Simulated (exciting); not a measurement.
The F K edge of atom 3 in CaF2, space group Pmc2_1, with 4 Ca at 2.42 Å (distorted square planar, site symmetry m), was computed at 2 levels: exchange and screened direct term (singlet BSE) and independent particles. Common settings: exciting, all-electron LAPW+lo, LDA, 4×4×2 shifted k points, 41 conduction bands, |G+q| up to 3 bohr⁻¹, full RPA screening with nempty = 69, Lorentzian half width 0.45 eV.

Energy from the Kohn–Sham onset, core level to the lowest empty state found on the meshes used; all runs on one relative scale:

| E (eV) | run 1 | run 2 |
| --- | --- | --- |
| -5.5 | 0.01 | 0.02 |
| -5.0 | 0.01 | 0.03 |
| -4.5 | 0.01 | 0.03 |
| -4.0 | 0.01 | 0.04 |
| -3.5 | 0.01 | 0.06 |
| -3.0 | 0.01 | 0.09 |
| -2.5 | 0.01 | 0.16 |
| -2.0 | 0.02 | 0.35 |
| -1.5 | 0.02 | 0.81 |
| -1.0 | 0.02 | 1.02 |
| -0.5 | 0.03 | 0.90 |
| 0.0 | 0.05 | 0.72 |
| 0.5 | 0.09 | 0.57 |
| 1.0 | 0.13 | 0.47 |
| 1.5 | 0.24 | 0.37 |
| 2.0 | 0.38 | 0.27 |
| 2.5 | 0.44 | 0.23 |
| 3.0 | 0.44 | 0.22 |
| 3.5 | 0.54 | 0.25 |
| 4.0 | 0.58 | 0.32 |
| 4.5 | 0.37 | 0.33 |
| 5.0 | 0.26 | 0.26 |
| 5.5 | 0.25 | 0.24 |
| 6.0 | 0.29 | 0.28 |
| 6.5 | 0.31 | 0.29 |
| 7.0 | 0.26 | 0.32 |
| 7.5 | 0.24 | 0.29 |
| 8.0 | 0.28 | 0.25 |
| 8.5 | 0.31 | 0.22 |
| 9.0 | 0.31 | 0.22 |
| 9.5 | 0.34 | 0.24 |
| 10.0 | 0.33 | 0.24 |
| 10.5 | 0.30 | 0.23 |
| 11.0 | 0.29 | 0.23 |
| 11.5 | 0.29 | 0.19 |
| 12.0 | 0.31 | 0.16 |
| 12.5 | 0.34 | 0.14 |
| 13.0 | 0.37 | 0.12 |
| 13.5 | 0.35 | 0.11 |
| 14.0 | 0.30 | 0.10 |
| 14.5 | 0.28 | 0.08 |
| 15.0 | 0.24 | 0.09 |
| 15.5 | 0.18 | 0.10 |
| 16.0 | 0.13 | 0.12 |
| 16.5 | 0.13 | 0.12 |
| 17.0 | 0.13 | 0.14 |
| 17.5 | 0.15 | 0.17 |
| 18.0 | 0.14 | 0.16 |
| 18.5 | 0.16 | 0.14 |
| 19.0 | 0.19 | 0.14 |
| 19.5 | 0.19 | 0.14 |
| 20.0 | 0.19 | 0.18 |
| 20.5 | 0.18 | 0.23 |
| 21.0 | 0.16 | 0.23 |
| 21.5 | 0.18 | 0.20 |
| 22.0 | 0.23 | 0.17 |
| 22.5 | 0.29 | 0.15 |

Which run is which, and why?

Run 1: independent particles; highest local maximum in the window at 3.8 eV. Run 2: exchange and screened direct term (singlet BSE); highest local maximum in the window at -1.0 eV. The attractive direct term pulls weight down: the curves pass 0.15 at 1.2 and -2.5 eV in the order of the runs. Fine structure above the first lines is partly noise of the 32-point mesh.

Measured cost of the runs behind these results (exciting, LDA, LAPW, CaF2, 6 atoms), on shared hosts:

| run | k-mesh | empty bands | hardware | wall time |
| --- | --- | --- | --- | --- |
| SCF | 4×4×3 | – | 4 MPI ranks of Arm Neoverse V1 | 2.8 min |
| core-level BSE, from stored matrix elements | 4×4×2 | 41 | 4 MPI ranks of Arm Neoverse V1 | 9.5 min |
| independent-particle core spectrum, from stored matrix elements | 4×4×2 | 41 | 4 threads of Arm Neoverse V1 | 1.5 s |

Each time is that of one step. Some steps read the files of earlier runs, which need not all be listed here.

[Hosts, paths, dates, database ids (printed as entryN), source tags and the programs' standing remarks are cut or masked in the printed files.]
